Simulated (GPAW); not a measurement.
Planning a run of GPAW 26.7.0 on RbCl (Pm-3m). The input:

```python
import json
import numpy as np
from gpaw.mpi import world
from gpaw.response.g0w0 import G0W0

gw = G0W0('full.gpw',
    filename='gw',
    kpts=[0, 7],
    bands=(6, 10),
    ecut=100,
    nbands=138,
    integrate_gamma='WS',
    ppa=True)
gw.calculate()
res = {mode: {k: v for k, v in r.items() if k != 'sigma_eskwn'}
       for mode, r in gw.all_results.items()}

if world.rank == 0:
    with open('result.json', 'w') as f:
        json.dump(res, f, default=lambda x: x.tolist())
```

```sh
mpirun -n 4 gpaw python run.py
```

The stored states that it reads are on a 4×4×4 mesh. It takes space group Pm-3m (No. 221, cubic). The conventional cell has a = 3.936 Å, b = 3.936 Å, c = 3.936 Å, α = 90.00°, β = 90.00°, γ = 90.00°. Rb has 8 Cl at 3.41 Å nearest. Nearest to Cl lie 8 Rb at 3.41 Å. Farther neighbours and most contacts between anions are not listed.

Question: Estimate wall time and host memory on 4 MPI ranks of Arm Neoverse V2, shared host.

It took 21 s; on shared hardware allow 10 s to 42 s. Peak host memory was 1 GiB.

The screening grows as filled bands × empty bands × pairs of k points, times the square of the screening basis for the matrix.

[Paths, hosts, dates, memory and timing lines, banners, echoed tables and standing remarks are left out of the program output.]

[Logs are printed without paths, hosts, clocks, repeated set-up lines and the standing remarks that a program may print on its own settings, such as how far it seeks lower states.]

[Runs of the session that timed out or met a known fault of the program may be left out.]

[Hosts, paths, dates, database ids (printed as entryN), source tags and the programs' standing remarks are cut or masked in the printed files.]
